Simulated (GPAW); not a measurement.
# B K edge and coordination

What changes at the B K edge between sites of different coordination?

Each spectrum comes from a core-hole supercell calculation (GPAW, LDA, excited-electron core hole (neutral cell), supercells with 6.6 to 6.9 Å between holes, Gaussian full width 0.9 eV up to 4 eV, rising linearly to 3.5 eV at 25 eV). Logs are left out.

### Step 1. The absorbers

| crystal | absorber's surroundings | own zero (eV) | rising edge (eV) | first and strongest maxima up to 24 eV above its own zero, eV (height) |
| --- | --- | --- | --- | --- |
| LiB (P6_3/mmc) | 2 B at 1.55 Å (linear, site symmetry -6m2) | 184.2 | 184.5 | 0.9 eV (0.82), 4.5 eV (1.94), 7.7 eV (1.60), 11.6 eV (0.99) and 19.7 eV (1.12) |
| YB2 (P6/mmm) | 3 B at 1.91 Å (trigonal planar, site symmetry -6m2) | 184.4 | 186.4 | 3.0 eV (1.00), 6.7 eV (2.13), 8.8 eV (1.73) and 23.4 eV (0.75) |

The rising edge is the photon energy at which the scaled intensity first reaches 0.6 (total-energy differences, less 5.6 eV, the free-atom term for the hole's spin); it carries a common error. In the free atom LDA prices this hole about 2 eV below PBE, which is itself good to a few eV.

### Step 2. The spectra

Energy from 184.2 eV, the lowest zero; each curve has a mean of 1 over its first 20 eV:

```
E (eV)   LiB   YB2
 -2.00  0.00  0.00
 -1.25  0.00  0.00
 -0.50  0.07  0.02
  0.25  0.61  0.19
  1.00  0.82  0.23
  1.75  0.67  0.35
  2.50  0.90  0.87
  3.25  1.04  0.99
  4.00  1.68  0.98
  4.75  1.86  1.28
  5.50  1.53  1.58
  6.25  1.34  1.88
  7.00  1.40  2.12
  7.75  1.60  1.77
  8.50  1.31  1.70
  9.25  0.81  1.72
 10.00  0.65  1.67
 10.75  0.82  1.62
 11.50  0.99  1.27
 12.25  0.93  0.90
 13.00  0.80  0.78
 13.75  0.65  0.81
 14.50  0.52  0.76
 15.25  0.50  0.63
 16.00  0.59  0.51
 16.75  0.74  0.44
 17.50  0.91  0.40
 18.25  1.04  0.38
 19.00  1.10  0.38
 19.75  1.12  0.40
 20.50  1.10  0.45
 21.25  1.05  0.54
 22.00  0.95  0.64
 22.75  0.87  0.72
 23.50  0.85  0.75
 24.25  0.87  0.72
 25.00  0.90  0.66
 25.75  0.90  0.58
 26.50  0.84  0.50
 27.25  0.75  0.46
 28.00  0.66  0.46
 28.75  0.58  0.48
 29.50  0.52  0.50
 30.25  0.47  0.49
```

### Step 3. Reading

After the best relative shift (up to 4 eV allowed) the shapes differ by 30 % r.m.s. (of the curve's own r.m.s. level). Between 0 and 20 eV on the axis shown, they part most near 10.0 eV, where YB2 (P6/mmm) is higher by 1.0. The rising edges span 1.8 eV, lowest for LiB (P6_3/mmc). The higher edge belongs to the site with more neighbours (3 against 2). A K edge sees empty p states on the absorber.

 Lifetime broadening is put in by hand, and intensities beyond about 20 eV depend on it. Meshes are coarse enough for small ripples in LiB (P6_3/mmc). The structures are entries of the Crystallography Open Database and the Materials Project (computed), used as given.

Measured cost of this study's runs, whether or not they are used above (GPAW, LDA), all on 4 MPI ranks of Arm Neoverse V2, shared host:

| run | formula | atoms | k-mesh | cutoff | spectrum's k-mesh | empty bands | core hole | wall time |
| --- | --- | --- | --- | --- | --- | --- | --- | --- |
| SCF | YB2 | 3 | 9×9×7 | 430 eV | – | – | – | 4 s |
| SCF | YB2 | 24 | 5×5×3 | 430 eV | – | – | – | 2.2 min |
| core-level spectrum | YB2 | 24 | 5×5×3 | 430 eV | 6×6×4 | 216 | XCH | 22 min |
| SCF | LiB | 4 | 7×7×8 | 500 eV | – | – | – | 8.2 s |
| SCF | LiB | 24 | 3×3×3 | 500 eV | – | – | – | 22 s |
| core-level spectrum | LiB | 24 | 3×3×3 | 500 eV | 4×4×4 | 156 | XCH | 5.3 min |

[Logs are printed without paths, hosts, clocks, repeated set-up lines and the standing remarks that a program may print on its own settings, such as how far it seeks lower states.]

[Hosts, paths, dates, database ids (printed as entryN), source tags and the programs' standing remarks are cut or masked in the printed files.]
